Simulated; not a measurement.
**Optical spectrum of InAs, level by level**

Aim: to see which settings the spectrum of InAs depends on, and what each costs. The cell comes from an older database entry, whose edges can differ from later determinations, mostly by under a per cent.

Main program and level: unnamed code; DFT, PBE, plane-wave PAW, default files, scalar-relativistic, independent-particle optical response without local fields.

The database entry behind the starting cell differs from later determinations by our own check (about 0.4 % short), so it need not match the best structure at ambient conditions.

### Step 1. Starting point

The structure is cubic, space group F-43m (No. 216). Conventional cell: a = 6.036 Å, b = 6.036 Å, c = 6.036 Å, α = 90.00°, β = 90.00°, γ = 90.00°. Nearest to In lie 4 As at 2.61 Å. As has 4 In at 2.61 Å nearest. Farther neighbours are not listed.

### Step 2. Spectrum

The spectrum is a sum over vertical transitions between filled and empty bands at the fixed density, so many empty bands are needed.

The input, input.yaml:

```yaml
crystal:
  lattice:
    - [0.0, 3.018, 3.018]
    - [3.018, 0.0, 3.018]
    - [3.018, 3.018, 0.0]
  atoms:
    - { symbol: In, position: [0.0, 0.0, 0.0] }
    - { symbol: As, position: [0.75, 0.75, 0.75] }
kpoints:
  mp_grid: { grid: [9, 9, 9] }
scf:
  occupations: { method: fermi_dirac, width: 0.05 }
hamiltonian:
  xc: pbe
  pseudopotentials: { kind: paw }
output:
  optics:
    e_range: [0, 22]
    de: 0.05
    sigma: 0.1
    drude_damping: 0.1
    nscf_kmesh: { grid: [14, 14, 14] }
    bands: { spectra_wanted_up_to: 22 }
```

Command:

```
$ dft run input.yaml --threads 4 --pin off --max-ram 8192MiB --backend cpu --events-out ev --progress --plain --runs-dir out
```

Numbers of over 12 decimals in the logs are rounded to 6 here.

The log of the run:

```text
[...]
Crystal: 2 atoms, lattice volume = 54.978 Å³
Basis set: ecut = 420 eV, 1067 PW (Γ)
Bands: 18, of which v1, the nominal top of the filled ones, is band 14 counted from 1 (13 counted from 0)
[...]
Space group: F-43m (ITA 216), of the structure as read, at distance tolerance 3.8e-5 Å
k-points: 35 of 729 (time reversal used)
[...]
preconditioner: auto → none  [insulator: Δε(μ)=0.959 eV  Ē_g=14.776 eV  σ=0.050 eV  W_gap=0.76  n_scr=14 (ndim 8)  ℏωp=21.2 eV  f_vac=0.106  D(μ)=0.05/eV (n_scr^D=0)  ε∞_Penn≈3.1]
[...]
SCF 1 converged in 9 iterations: F = -10454.415341 eV  dr2 = 8.67e-13
[...]
SCF converged after 9 iterations
Free energy (F): -10454.415341 eV
[...]
Fermi energy:    7.980832 eV
[...]
(head of the table of spectra)
# intraband_term = drude
# n_periodic_directions = 3
# eps1_interband_at_0(xx yy zz xy xz yz) = 17.191267 17.191267 17.191267 -0.000000 -0.000000 0.000000
# eps1_interband_at_0_completed(xx yy zz) = 17.250120 17.250120 17.250120
# k_sum = mesh_cells
# eps2_relative_error = 0.0004
# drude_weight_relative_error = 0.0062
# eps1_interband_at_0_relative_error = 0.0037
# f_sum_interband_n_eff(xx yy zz) = 16.007129 16.007129 16.007129
# f_sum_interband_n_eff_momentum_only(xx yy zz) = 10.328496 10.328496 10.328496
# fermi_ev = 8.109761
# fermi_mp_grid = 14 14 14
# fermi_mp_shift = 0 0 0
# occupation_method = fermi_dirac
# smearing_width_ev = 5e-2
# drude_damping_ev = 1e-1
# drude_plasma_energy_squared_ev2(xx yy zz xy xz yz) = 0.068933 0.068933 0.068933 0.000000 -0.000000 0.000000
# drude_plasma_energy_ev(xx yy zz) = 0.262552 0.262552 0.262552
# f_sum_intraband_n_eff(xx yy zz) = 0.002749 0.002749 0.002749
# f_sum_n_eff(xx yy zz) = 16.009878 16.009878 16.009878 of n_electrons = 28.000000
```

Run time: 68 s. Hardware: 4 threads of Arm Neoverse V2, shared host; peak memory 1.4 GiB.

This step gave:

* main peak of the optical conductivity above 1 eV, first axis: 4.076 eV
* centre of weight of the strongest loss peak in the window: 13.91 eV
* Drude plasma energy, first axis: 0.2626 eV
* bands summed: 47
* spectra valid up to: 33.75 eV
* program's estimate of the k-sum error in Im epsilon: 0.04 %
* electrons in the f-sum: 16.01

The Im ε, any direction has structure finer than the step of the table below, so its rows give means over 0.5 eV, whole bins alone (the curve runs from 0.3 to 22 eV). Peaks (eV: height): 2.05: 15.7, 4.05: 31.3.

Im ε, any direction against photon energy; means over each step:

photon energy (eV), Im ε, any direction and a bar:
```
      1.0        3.3 ####
      1.5        4.7 ######
      2.0       12.7 ###############
      2.5       11.7 ##############
      3.0        9.2 ###########
      3.5        9.7 ############
      4.0       24.9 ##############################
      4.5       14.0 #################
      5.0        8.7 ##########
      5.5        9.8 ############
      6.0        6.7 ########
      6.5        4.5 #####
      7.0        3.3 ####
      7.5        2.8 ###
      8.0        2.2 ##
      8.5        1.8 ##
      9.0        1.3 #
      9.5        1.2 #
     10.0        1.0 #
     10.5        0.8 #
     11.0        0.6 
     11.5        0.5 
     12.0        0.4 
     12.5        0.5 
     13.0        0.4 
     13.5        0.4 
     14.0        0.3 
     14.5        0.3 
     15.0        0.2 
     15.5        0.2 
     16.0        0.3 
     16.5        0.3 
     17.0        0.3 
     17.5        0.3 
     18.0        0.2 
     18.5        0.4 
     19.0        0.3 
     19.5        0.4 
     20.0        0.3 
     20.5        0.2 
     21.0        0.2 
     21.5        0.2
```

### Step 3. Sum at the mesh points, 13×13×13

How good is the plain sum over mesh points?

Changes to input.yaml since step 2:

```diff
@@ -21,3 +21,4 @@
     drude_damping: 0.1
-    nscf_kmesh: { grid: [14, 14, 14] }
+    nscf_kmesh: { grid: [13, 13, 13] }
+    kdotp_interpolation: "off"
     bands: { spectra_wanted_up_to: 22 }
```

The log of the run:

```text
[...]
Crystal: 2 atoms, lattice volume = 54.978 Å³
Basis set: ecut = 420 eV, 1067 PW (Γ)
Bands: 18, of which v1, the nominal top of the filled ones, is band 14 counted from 1 (13 counted from 0)
[...]
k-points: 35 of 729 (time reversal used)
[...]
SCF 1 converged in 9 iterations: F = -10454.415341 eV  dr2 = 8.67e-13
[...]
SCF converged after 9 iterations
Free energy (F): -10454.415341 eV
[...]
Fermi energy:    7.980832 eV
[...]
(head of the table of spectra)
# intraband_term = drude
# n_periodic_directions = 3
[...]
# eps1_interband_at_0_completed(xx yy zz) = 23.306736 23.306736 23.306736
# k_sum = mesh_points (output.optics.kdotp_interpolation: off)
# f_sum_interband_n_eff(xx yy zz) = 16.024477 16.024477 16.024477
# f_sum_interband_n_eff_momentum_only(xx yy zz) = 10.343663 10.343663 10.343663
# fermi_ev = 8.027555
# fermi_mp_grid = 13 13 13
# fermi_mp_shift = 0 0 0
# occupation_method = fermi_dirac
# smearing_width_ev = 5e-2
# intraband_participation_number = 16.290982 of 2197 mesh points
# intraband_mesh_spread = 4.349379
# drude_damping_ev = 1e-1
[...]
# drude_plasma_energy_ev(xx yy zz) = 0.152271 0.152271 0.152271
# intraband_mesh_error_estimate(xx yy zz lowest highest) = -0.813602 -0.813602 -0.813602 -0.813602 -0.813602
# f_sum_intraband_n_eff(xx yy zz) = 0.000925 0.000925 0.000925
# f_sum_n_eff(xx yy zz) = 16.025697 16.025697 16.025697 of n_electrons = 28.000000
```

The job ended after 9.1 s (4 threads; peak memory 0.54 GiB; 34 s of CPU time).

This step gave:

| Quantity | Value |
| --- | --- |
| centre of weight of the strongest loss peak in the window | 14.03 eV |
| Drude plasma energy, first axis | 0.1523 eV |
| spectra valid up to | 33.97 eV |
| electrons in the f-sum | 16.03 |

The sum runs over mesh points 0.14 Å⁻¹ apart with no interpolation, so peaks are partly noise of the mesh, and the Drude plasma energy, a sum over the Fermi surface, isn't converged.

The Im ε has structure finer than the step of the table below, so its rows give means over 0.5 eV, whole bins alone (the curve runs from 0.3 to 22 eV). Peaks (eV: height): base run 2.05: 15.7, 4.05: 31.3; sum at the mesh points, 13×13×13 0.85: 11.9, 1.90: 21.2, 2.50: 18.4, 2.90: 12.8, 4.05: 37.4, 4.50: 24.8, 5.60: 11.8.

The runs together. The Im ε by photon energy; means over each step:

| photon energy (eV) | base run | sum at the mesh points, 13×13×13 |
| --- | --- | --- |
| 1.0 | 3.26 | 4.33 |
| 1.5 | 4.73 | 5.05 |
| 2.0 | 12.7 | 12.7 |
| 2.5 | 11.7 | 12.2 |
| 3.0 | 9.18 | 9.63 |
| 3.5 | 9.69 | 9.03 |
| 4.0 | 24.9 | 24.4 |
| 4.5 | 14.0 | 15.9 |
| 5.0 | 8.70 | 7.60 |
| 5.5 | 9.76 | 9.41 |
| 6.0 | 6.73 | 7.35 |
| 6.5 | 4.53 | 3.96 |
| 7.0 | 3.34 | 3.47 |
| 7.5 | 2.76 | 2.98 |
| 8.0 | 2.22 | 2.06 |
| 8.5 | 1.81 | 1.74 |
| 9.0 | 1.28 | 1.44 |
| 9.5 | 1.18 | 1.05 |
| 10.0 | 1.02 | 1.02 |
| 10.5 | 0.760 | 0.778 |
| 11.0 | 0.591 | 0.618 |
| 11.5 | 0.458 | 0.430 |
| 12.0 | 0.443 | 0.476 |
| 12.5 | 0.456 | 0.435 |
| 13.0 | 0.440 | 0.449 |
| 13.5 | 0.403 | 0.377 |
| 14.0 | 0.315 | 0.345 |
| 14.5 | 0.261 | 0.247 |
| 15.0 | 0.205 | 0.216 |
| 15.5 | 0.217 | 0.216 |
| 16.0 | 0.257 | 0.237 |
| 16.5 | 0.332 | 0.351 |
| 17.0 | 0.324 | 0.327 |
| 17.5 | 0.267 | 0.267 |
| 18.0 | 0.230 | 0.208 |
| 18.5 | 0.352 | 0.359 |
| 19.0 | 0.347 | 0.364 |
| 19.5 | 0.398 | 0.383 |
| 20.0 | 0.318 | 0.318 |
| 20.5 | 0.215 | 0.225 |
| 21.0 | 0.214 | 0.210 |
| 21.5 | 0.206 | 0.202 |

The Drude plasma energy along the first axis goes from 0.263 to 0.152 eV and the centre of weight of the strongest loss peak goes from 13.9 to 14.0 eV, in 13 % of the base run's time.

### Step 4. Norm-conserving files

Against step 2, at the same geometry, the potentials and the cutoff change.

Another family of potentials for the same physics.

This step: DFT, PBE, plane waves, norm-conserving files, scalar-relativistic, independent-particle optical response without local fields.

input.yaml, the sections that differ from step 3:

```yaml
hamiltonian:
  xc: pbe
  pseudopotentials: { kind: nc }
output:
  optics:
    e_range: [0, 22]
    de: 0.05
    sigma: 0.1
    drude_damping: 0.1
    nscf_kmesh: { grid: [14, 14, 14] }
    bands: { spectra_wanted_up_to: 22 }
# crystal, kpoints, scf: as in step 3
```

The cutoff isn't typed and follows the default for these files.

The log of the run:

```text
[...]
Crystal: 2 atoms, lattice volume = 54.978 Å³
Basis set: ecut = 1142.878222 eV, 4909 PW (Γ)
Bands: 18, of which v1, the nominal top of the filled ones, is band 14 counted from 1 (13 counted from 0)
[...]
k-points: 35 of 729 (time reversal used)
[...]
SCF 1 converged in 7 iterations: F = -4694.310165 eV  dr2 = 3.12e-8
[...]
SCF converged after 7 iterations
Free energy (F): -4694.310165 eV
[...]
Fermi energy:    8.236979 eV
[...]
(head of the table of spectra)
# intraband_term = drude
# n_periodic_directions = 3
[...]
# eps1_interband_at_0_completed(xx yy zz) = 17.281893 17.281893 17.281893
# k_sum = mesh_cells
# eps2_relative_error = 0.0003
# drude_weight_relative_error = 0.0061
# eps1_interband_at_0_relative_error = 0.0037
# f_sum_interband_n_eff(xx yy zz) = 18.555768 18.555768 18.555768
# f_sum_interband_n_eff_momentum_only(xx yy zz) = 14.954934 14.954934 14.954934
# fermi_ev = 8.365702
# fermi_mp_grid = 14 14 14
# fermi_mp_shift = 0 0 0
# occupation_method = fermi_dirac
# smearing_width_ev = 5e-2
# drude_damping_ev = 1e-1
[...]
# drude_plasma_energy_ev(xx yy zz) = 0.263055 0.263055 0.263055
# f_sum_intraband_n_eff(xx yy zz) = 0.002759 0.002759 0.002759
# f_sum_n_eff(xx yy zz) = 18.558528 18.558528 18.558528 of n_electrons = 28.000000
```

Elapsed: 96 s, on 4 threads; peak memory 2.2 GiB; 6.3 min of CPU time.

This step gave:

| Item | Value |
| --- | --- |
| main peak of the optical conductivity above 1 eV, first axis | 4.073 eV |
| centre of weight of the strongest loss peak in the window | 13.32 eV |
| Drude plasma energy, first axis | 0.2631 eV |
| bands summed | 49 |
| spectra valid up to | 35.04 eV |
| program's estimate of the k-sum error in Im epsilon | 0.03 % |
| electrons in the f-sum | 18.56 |

The Im ε has structure finer than the step of the table below, so its rows give means over 1 eV, whole bins alone (the curve runs from 0.3 to 22 eV). Peaks (eV: height): base run 2.0: 15.7, 4.0: 31.3; norm-conserving files 2.0: 15.7, 4.0: 31.2, 5.5: 11.5.

The runs together. Im ε against photon energy; means over each step:

| photon energy (eV) | base run | norm-conserving files |
| --- | --- | --- |
| 1 | 3.39 | 3.39 |
| 2 | 10.9 | 10.9 |
| 3 | 9.44 | 9.39 |
| 4 | 19.0 | 18.9 |
| 5 | 9.79 | 9.71 |
| 6 | 7.13 | 7.10 |
| 7 | 3.43 | 3.41 |
| 8 | 2.27 | 2.26 |
| 9 | 1.34 | 1.32 |
| 10 | 1.01 | 0.991 |
| 11 | 0.594 | 0.580 |
| 12 | 0.441 | 0.428 |
| 13 | 0.440 | 0.434 |
| 14 | 0.323 | 0.315 |
| 15 | 0.217 | 0.210 |
| 16 | 0.259 | 0.271 |
| 17 | 0.324 | 0.388 |
| 18 | 0.258 | 0.303 |
| 19 | 0.367 | 0.490 |
| 20 | 0.318 | 0.452 |
| 21 | 0.213 | 0.293 |

The conductivity's main peak above 1 eV hardly moves (4.076 to 4.073 eV), the Drude plasma energy along the first axis stays at 0.263 eV and the centre of weight of the strongest loss peak goes from 13.9 to 13.3 eV, at 1.4 times the base run's time.

### Step 5. The ladder

Times are for 4 threads of Arm Neoverse V2, shared host. The series side by side:

| no. | run | Drude plasma energy, first axis (eV) | centre of weight of the strongest loss peak in the window (eV) | time | memory (GiB) |
| --- | --- | --- | --- | --- | --- |
| 1 | spectrum | 0.2626 | 13.91 | 68 s | 1.4 |
| 2 | sum at the mesh points, 13×13×13 (k not converged) | 0.1523 | 14.03 | 9.1 s | 0.54 |
| 3 | norm-conserving files | 0.2631 | 13.32 | 96 s | 2.2 |

### Step 6. Summary of results

```
main peak of the optical conductivity above 1 eV, first axis          : 4.08 eV
Drude plasma energy, first axis                                       : 0.263 eV
centre of weight of the strongest loss peak in the window, first axis : 13.9 eV
```

In words: The Drude plasma energy along the first axis moves most in “sum at the mesh points, 13×13×13” (-42 %). It changes by under 1 % in “norm-conserving files”. Along x the bare Drude plasma energy is 0.3 eV; Re ε first rises through zero at 13.86 eV, higher, since interband strength adds to the carriers'. Across the runs of step 5 the Drude plasma energy, first axis runs from 0.152 eV (sum at the mesh points, 13×13×13 (k not converged)) to 0.263 eV (norm-conserving files), while the wall time spans a factor of 11. In the base run ε includes the program's bounded estimate of what the bands above those summed add. The carriers' damping of 0.1 eV is typed, not computed; at 0.8 eV the carriers give 0 % of Im ε along the first axis; the rest comes from the sum over bands, which at low energy also holds close bands and the noise of the mesh. Spin-orbit coupling is left out although heavy atoms are present. Bands touch or overlap by little at this level, so the carriers are few and their weight hangs on smearing, mesh and functional. The Fermi-Dirac width of 0.05 eV acts as an electron temperature of 580 K in the carriers' term.

[Logs are printed without paths, hosts, clocks, repeated set-up lines and the standing remarks that a program may print on its own settings, such as how far it seeks lower states.]

[Hosts, paths, dates, database ids (printed as entryN), source tags and the programs' standing remarks are cut or masked in the printed files.]
